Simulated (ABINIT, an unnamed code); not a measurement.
## PbS (R3m): bands and cutoff in G0W0 with ABINIT

Aim: raise bands and screening cutoff together for PbS (R3m) and follow gap and time.

Program: ABINIT 10.8.3. Level of theory: LDA and many-body steps on it, plane waves. Results are calculated unless marked as measured.

**1. Set-up**

It takes space group R3m (No. 160, trigonal). Conventional cell: a = 4.225 Å, b = 4.225 Å, c = 10.356 Å, α = 90.00°, β = 90.00°, γ = 120.00°. Nearest to Pb lie 6 S at 2.96 to 3.02 Å. Nearest to S lie 6 Pb at 2.96 to 3.02 Å. Farther neighbours and most contacts between anions are not listed.

The cell and positions are those that the Materials Project relaxed with its own functionals (PBE, PBE+U or r2SCAN), kept fixed. This is not the form that PbS usually takes at ambient conditions. Spin-orbit coupling is left out unless a step names it.

**2. Empty states on the mesh, 4×4×4 mesh, 181 bands**

This step: ABINIT 10.8.3; DFT, LDA, plane waves, norm-conserving pseudopotentials.

The sums over transitions need many empty states on a uniform mesh; this step solves for them.

File run.abi:

```
acell 3*1.0 Angstrom
rprim 
  2.112661705785 1.219745804520 3.451916251808
  -2.112661705785 1.219745804520 3.451916251808
  0.000000000000 -2.439491609106 3.451916251784
ntypat 2
znucl 82 16
natom 2
typat 1 2
xred 
  0.980565780000 0.980565780000 0.980565780000
  0.475035550000 0.475035550000 0.475035550000
pp_dirpath "pseudos"
pseudos "Pb.upf, S.upf"
ecut 32
ngkpt 4 4 4
nshiftk 1
shiftk 0 0 0
kptopt 1
chksymbreak 0
irdden 1
istwfk *1
nband 181
prtvol 0
optdriver 6
gwr_task "HDIAGO"
paral_kgb 0
occopt 1
indata_prefix "in"
outdata_prefix "out"
tmpdata_prefix "tmp"
```

Started as:

```console
OMP_NUM_THREADS=1 mpirun -n 4 abinit run.abi > log
```

The program printed:

```text
.Version 10.8.3 of ABINIT. v10.8.2 released Aug 2026.

 Symmetries : space group R3 m (#160); Bravais hR (rhombohedral)
[... echo of the input left out ...]
== DATASET  1 ==================================================================
-   mpi_nproc: 4, omp_nthreads: 1 (-1 if OMP is not activated)

--- !DatasetInfo
iteration_state: {dtset: 1, }
dimensions: {natom: 2, nkpt: 13, mband: 181, nsppol: 1, nspinor: 1, nspden: 1, mpw: 3138, }
cutoff_energies: {ecut:  32.0, pawecutdg:  -1.0, }
[...]
Direct band gap semiconductor
 Fundamental gap:     0.328 (eV)
   VBM:     6.439 (eV) at k: [ 5.0000E-01,  0.0000E+00,  0.0000E+00]
   CBM:     6.767 (eV) at k: [ 5.0000E-01,  0.0000E+00,  0.0000E+00]
 Direct gap:         0.328 (eV) at k: [ 5.0000E-01,  0.0000E+00,  0.0000E+00]

== END DATASET(S) ==============================================================
================================================================================

 -outvars: echo values of variables after computation  --------
           etotal      0.0000000000E+00
            nband         181
             nkpt          13
          spgroup         160
 [... the other variables as echoed above ...]

 Calculation completed.
```

Elapsed: 2.5 min, on 4 MPI ranks of AMD EPYC 7571, shared host; peak memory 2.4 GiB.

This step gave:

- gap: 0.3282 eV
- k of the valence top: 0.5, 0, 0
- k of the conduction bottom: 0.5, 0, 0
- least direct gap: 0.3282 eV
- k points computed: 13
- lowest point of the top converged band, above the valence top: 108.0553 eV

On this mesh the gap is 0.328 eV.

The density comes from a self-consistent run that is not shown.

**3. Screening, 4×4×4 mesh, 33 bands, screening to 76.2 eV**

The RPA dielectric matrix is built and inverted for each q.

This step: RPA screening on LDA, plane waves, norm-conserving pseudopotentials.

run.abi, as its differences from that of step 2:

```diff
@@ -20,10 +20,11 @@
 chksymbreak 0
-irdden 1
 istwfk *1
-nband 181
-prtvol 0
-optdriver 6
-gwr_task "HDIAGO"
-paral_kgb 0
 occopt 1
+irdwfk 1
+optdriver 3
+nband 33
+ecuteps 2.8
+inclvkb 2
+awtr 1
+symchi 1
 indata_prefix "in"
```

The program printed:

```text
.Version 10.8.3 of ABINIT. v10.8.2 released Aug 2026.

 Symmetries : space group R3 m (#160); Bravais hR (rhombohedral)
[... echo of the input left out ...]
== DATASET  1 ==================================================================
-   mpi_nproc: 4, omp_nthreads: 1 (-1 if OMP is not activated)

--- !DatasetInfo
iteration_state: {dtset: 1, }
dimensions: {natom: 2, nkpt: 13, mband: 33, nsppol: 1, nspinor: 1, nspden: 1, mpw: 3138, }
cutoff_energies: {ecut:  32.0, pawecutdg:  -1.0, }
electrons: {nelect:   2.80000000E+01, charge:   0.00000000E+00, occopt:   1.00000000E+00, tsmear:   1.00000000E-02, }

 SCREENING: Calculation of the susceptibility and dielectric matrices

 Based on a program developped by R.W. Godby, V. Olevano, G. Onida, and L. Reining.
 Incorporated in ABINIT by V. Olevano, G.-M. Rignanese, and M. Torrent.
.Using double precision arithmetic ; gwpc =  8

[... cell and pseudopotentials left out ...]
--------------------------------------------------------------------------------

 ==== K-mesh for the wavefunctions ====
 Number of points in the irreducible wedge :    13
[... list of points left out ...]
 Together with  6 symmetry operations and time-reversal symmetry
 yields    64 points in the full Brillouin Zone.

 ==== Q-mesh for the screening function ====
 Number of points in the irreducible wedge :    13
[... list of points left out ...]
 Together with  6 symmetry operations and time-reversal symmetry
 yields    64 points in the full Brillouin Zone.

 setmesh: FFT mesh size selected  =    25x   25x   25
          total number of points  =        15625

 vcoul_init : cutoff-mode = AUXILIARY_FUNCTION
 q-points for optical limit:   1
     1)      0.000010    0.000020    0.000030

- screening: taking advantage of time-reversal symmetry
- Maximum band index for partially occupied states nbvw = 14
- Remaining bands to be divided among processors   nbcw = 19
- Number of bands treated by each node ~4

 Number of electrons calculated from density =   28.0000; Expected =   28.0000
 average of density, n =  0.077741
 r_s =    1.4535
 omega_plasma =   26.8956 [eV]

 calculating chi0 at frequencies [eV] :
  1    0.000000E+00    0.000000E+00
  2    0.000000E+00    2.689558E+01

--------------------------------------------------------------------------------
  q-point number  1        q = ( 0.000000, 0.000000, 0.000000) [r.l.u.]
--------------------------------------------------------------------------------
[... chi0 elements left out ...]
 For q-point:  0.000010 0.000020 0.000030
  dielectric constant =  70.9810
  dielectric constant without local fields =  77.4888

  Average fulfillment of the sum rule on Im[epsilon] for q-point    1 :     26.62  [%]
[... wings left out ...]
  q-point number  2        q = ( 0.250000, 0.000000, 0.000000) [r.l.u.]
--------------------------------------------------------------------------------
[... chi0 elements left out ...]
  Average fulfillment of the sum rule on Im[epsilon] for q-point    2 :     45.93  [%]

 [... 11 further q-points ...]
```

The job ended after 17 s (4 MPI ranks; peak memory 0.6 GiB).

This step gave:

| Item | Value |
| --- | --- |
| ε∞ with local fields, on this mesh, along the program's q direction | 70.98 |
| the same without local fields | 77.49 |
| plasma frequency | 26.90 eV |
| plane waves in the screening matrix | 65 |

Local fields lower ε∞ by 8 %. On a Γ-centred mesh this coarse the value itself is usually too large, while a short band sum pulls it down.

**4. 33 bands, 76.2 eV**

The self-energy is evaluated for the states that the input lists, and the levels follow from it, in one-shot runs by the linearised quasiparticle equation.

This step: G0W0 on LDA, plane waves, norm-conserving pseudopotentials.

run.abi, as its differences from that of step 3:

```diff
@@ -23,8 +23,17 @@
 irdwfk 1
-optdriver 3
+optdriver 4
 nband 33
+gwcalctyp 0
+ecutsigx 32
+symsigma 1
+nkptgw 2
+kptgw 
+  0.5000000000 0.0000000000 0.0000000000
+  0.0000000000 0.0000000000 0.0000000000
+bdgw 
+  13 16
+  12 17
 ecuteps 2.8
-inclvkb 2
-awtr 1
-symchi 1
+irdscr 1
+ppmodel 1
 indata_prefix "in"
```

The program printed:

```text
.Version 10.8.3 of ABINIT. v10.8.2 released Aug 2026.

 Symmetries : space group R3 m (#160); Bravais hR (rhombohedral)
[... echo of the input left out ...]
== DATASET  1 ==================================================================
-   mpi_nproc: 4, omp_nthreads: 1 (-1 if OMP is not activated)

--- !DatasetInfo
iteration_state: {dtset: 1, }
dimensions: {natom: 2, nkpt: 13, mband: 33, nsppol: 1, nspinor: 1, nspden: 1, mpw: 3138, }
cutoff_energies: {ecut:  32.0, pawecutdg:  -1.0, }
electrons: {nelect:   2.80000000E+01, charge:   0.00000000E+00, occopt:   1.00000000E+00, tsmear:   1.00000000E-02, }

 SIGMA: Calculation of the GW corrections

 Based on a program developped by R.W. Godby, V. Olevano, G. Onida, and L. Reining.
 Incorporated in ABINIT by V. Olevano, G.-M. Rignanese, and M. Torrent.
.Using double precision arithmetic ; gwpc =  8

[... cell and pseudopotentials left out ...]
--------------------------------------------------------------------------------

 ==== K-mesh for the wavefunctions ====
 Number of points in the irreducible wedge :    13
[... list of points left out ...]
 Together with  6 symmetry operations and time-reversal symmetry
 yields    64 points in the full Brillouin Zone.

 ==== Q-mesh for screening function ====
 Number of points in the irreducible wedge :    13
[... list of points left out ...]
 Together with  6 symmetry operations and time-reversal symmetry
 yields    64 points in the full Brillouin Zone.

 vcoul_init : cutoff-mode = AUXILIARY_FUNCTION
 q-points for optical limit:   1
     1)      0.000010    0.000020    0.000030
 setmesh: FFT mesh size selected  =    45x   45x   45
          total number of points  =        91125

 Number of electrons calculated from density =   28.0000; Expected =   28.0000
 average of density, n =  0.077741
 r_s =    1.4535
 omega_plasma =   26.8956 [eV]

 === KS Band Gaps ===
  >>>> For spin  1
   Minimum direct gap =   0.3282 [eV], located at k-point      :   0.5000  0.0000  0.0000
   Fundamental gap    =   0.3282 [eV], Top of valence bands at :   0.5000  0.0000  0.0000
                                       Bottom of conduction at :   0.5000  0.0000  0.0000
 SIGMA fundamental parameters:
 PLASMON POLE MODEL  1
 number of plane-waves for SigmaX                 3119
 number of plane-waves for SigmaC and W             65
 number of plane-waves for wavefunctions          3119
 number of bands                                    33
 number of independent spin polarizations            1
 number of spinorial components                      1
 number of k-points in IBZ                          13
 number of q-points in IBZ                          13
 number of symmetry operations                       6
 number of k-points in BZ                           64
 number of q-points in BZ                           64
 number of frequencies for dSigma/dE                 9
 frequency step for dSigma/dE [eV]                0.25
 number of omega for Sigma on real axis              0
 max omega for Sigma on real axis  [eV]           0.00
 zcut for avoiding poles [eV]                     0.10

 EPSILON^-1 parameters (SCR file):
 dimension of the eps^-1 matrix on file             65
 dimension of the eps^-1 matrix used                65
 number of plane-waves for wavefunctions          3119
 number of bands                                    33
 number of q-points in IBZ                          13
 number of frequencies                               2
 number of real frequencies                          1
 number of imag frequencies                          1

 matrix elements of self-energy operator (all in [eV])

 Perturbative Calculation

--- !SelfEnergy_ee
iteration_state: {dtset: 1, }
kpoint     : [   0.500,    0.000,    0.000, ]
spin       : 1
KS_gap     :    0.328
QP_gap     :    0.511
Delta_QP_KS:    0.183
data: !SigmaeeData |
     Band     E0 <VxcDFT>   SigX SigC(E0)      Z dSigC/dE  Sig(E)    E-E0       E
       13   4.829 -12.887 -15.724   3.030   0.761  -0.314 -12.740   0.147   4.976
       14   6.439 -13.791 -15.041   1.945   0.782  -0.279 -13.248   0.543   6.982
       15   6.767 -10.406  -6.767  -2.738   0.806  -0.241  -9.680   0.726   7.493
       16   8.376 -11.315  -7.216  -2.818   0.807  -0.239 -10.281   1.034   9.410

--- !SelfEnergy_ee
iteration_state: {dtset: 1, }
kpoint     : [   0.000,    0.000,    0.000, ]
spin       : 1
KS_gap     :    7.008
QP_gap     :    8.110
Delta_QP_KS:    1.103
data: !SigmaeeData |
     Band     E0 <VxcDFT>   SigX SigC(E0)      Z dSigC/dE  Sig(E)    E-E0       E
       12   4.444 -12.574 -15.513   3.179   0.754  -0.326 -12.393   0.181   4.625
       13   4.444 -12.574 -15.513   3.179   0.754  -0.326 -12.393   0.181   4.625
       14   4.447 -12.567 -15.502   3.176   0.755  -0.325 -12.385   0.182   4.629
       15  11.455 -12.341  -7.023  -3.685   0.787  -0.271 -11.056   1.285  12.740
       16  11.479 -12.365  -7.031  -3.705   0.786  -0.273 -11.084   1.280  12.759
       17  11.479 -12.365  -7.031  -3.705   0.786  -0.273 -11.084   1.280  12.759

== END DATASET(S) ==============================================================
================================================================================

 -outvars: echo values of variables after computation  --------
           etotal      0.0000000000E+00
            nband          33
             nkpt          13
          spgroup         160
 [... the other variables as echoed above ...]

 Calculation completed.
```

Elapsed: 11 s, on 4 MPI ranks; peak memory 0.76 GiB; 44 s of CPU time.

This step gave:

```
G0W0 gap on the points computed              : 0.5110 eV
starting gap on the mesh                     : 0.3282 eV
k of the valence top                         : 0.5, 0, 0
k of the conduction bottom                   : 0.5, 0, 0
Z at the valence top                         : 0.782
Z at the conduction bottom                   : 0.806
least direct G0W0 gap on the computed points : 0.5110 eV
```

The gap on the mesh goes from 0.33 eV to 0.51 eV, a correction of +0.18 eV.

**5. Screening, 4×4×4 mesh, 78 bands, screening to 141.5 eV**

This step: RPA screening on LDA, plane waves, norm-conserving pseudopotentials.

run.abi, as its differences from that of step 4:

```diff
@@ -23,17 +23,8 @@
 irdwfk 1
-optdriver 4
-nband 33
-gwcalctyp 0
-ecutsigx 32
-symsigma 1
-nkptgw 2
-kptgw 
-  0.5000000000 0.0000000000 0.0000000000
-  0.0000000000 0.0000000000 0.0000000000
-bdgw 
-  13 16
-  12 17
-ecuteps 2.8
-irdscr 1
-ppmodel 1
+optdriver 3
+nband 78
+ecuteps 5.2
+inclvkb 2
+awtr 1
+symchi 1
 indata_prefix "in"
```

The program printed:

```text
.Version 10.8.3 of ABINIT. v10.8.2 released Aug 2026.

 Symmetries : space group R3 m (#160); Bravais hR (rhombohedral)
[... echo of the input left out ...]
== DATASET  1 ==================================================================
-   mpi_nproc: 4, omp_nthreads: 1 (-1 if OMP is not activated)

--- !DatasetInfo
iteration_state: {dtset: 1, }
dimensions: {natom: 2, nkpt: 13, mband: 78, nsppol: 1, nspinor: 1, nspden: 1, mpw: 3138, }
cutoff_energies: {ecut:  32.0, pawecutdg:  -1.0, }
electrons: {nelect:   2.80000000E+01, charge:   0.00000000E+00, occopt:   1.00000000E+00, tsmear:   1.00000000E-02, }

 SCREENING: Calculation of the susceptibility and dielectric matrices

 Based on a program developped by R.W. Godby, V. Olevano, G. Onida, and L. Reining.
 Incorporated in ABINIT by V. Olevano, G.-M. Rignanese, and M. Torrent.
.Using double precision arithmetic ; gwpc =  8

[... cell and pseudopotentials left out ...]
--------------------------------------------------------------------------------

 ==== K-mesh for the wavefunctions ====
 Number of points in the irreducible wedge :    13
[... list of points left out ...]
 Together with  6 symmetry operations and time-reversal symmetry
 yields    64 points in the full Brillouin Zone.

 ==== Q-mesh for the screening function ====
 Number of points in the irreducible wedge :    13
[... list of points left out ...]
 Together with  6 symmetry operations and time-reversal symmetry
 yields    64 points in the full Brillouin Zone.

 setmesh: FFT mesh size selected  =    30x   30x   30
          total number of points  =        27000

 vcoul_init : cutoff-mode = AUXILIARY_FUNCTION
 q-points for optical limit:   1
     1)      0.000010    0.000020    0.000030

- screening: taking advantage of time-reversal symmetry
- Maximum band index for partially occupied states nbvw = 14
- Remaining bands to be divided among processors   nbcw = 64
- Number of bands treated by each node ~16

 Number of electrons calculated from density =   28.0000; Expected =   28.0000
 average of density, n =  0.077741
 r_s =    1.4535
 omega_plasma =   26.8956 [eV]

 calculating chi0 at frequencies [eV] :
  1    0.000000E+00    0.000000E+00
  2    0.000000E+00    2.689558E+01

--------------------------------------------------------------------------------
  q-point number  1        q = ( 0.000000, 0.000000, 0.000000) [r.l.u.]
--------------------------------------------------------------------------------
[... chi0 elements left out ...]
 For q-point:  0.000010 0.000020 0.000030
  dielectric constant =  71.2211
  dielectric constant without local fields =  77.5856

  Average fulfillment of the sum rule on Im[epsilon] for q-point    1 :     61.99  [%]
[... wings left out ...]
  q-point number  2        q = ( 0.250000, 0.000000, 0.000000) [r.l.u.]
--------------------------------------------------------------------------------
[... chi0 elements left out ...]
  Average fulfillment of the sum rule on Im[epsilon] for q-point    2 :     78.34  [%]

 [... 11 further q-points ...]
```

Run time: 2.3 min. Hardware: 4 MPI ranks; peak memory 1.1 GiB.

This step gave:

```
ε∞ with local fields, on this mesh, along the program's q direction : 71.22
the same without local fields                                       : 77.59
plasma frequency                                                    : 26.90 eV
plane waves in the screening matrix                                 : 181
```

[end of part 1 of 2]

[Paths, hosts, dates, memory and timing lines, banners, echoed tables and standing remarks are left out of the program output.]

[Logs are printed without paths, hosts, clocks, repeated set-up lines and the standing remarks that a program may print on its own settings, such as how far it seeks lower states.]

[Runs of the session that timed out or met a known fault of the program may be left out.]

[Hosts, paths, dates, database ids (printed as entryN), source tags and the programs' standing remarks are cut or masked in the printed files.]

[G0W0 gaps are taken among the corrected bands and points alone; a level outside them can change the order at an edge.]

[Where the unnamed code stands beside ABINIT at settings called matched, ABINIT's density can come from a denser mesh and the files from another edition; pairs whose starting gaps differed by over 0.03 eV were left out, so agreement reads better than it is.]
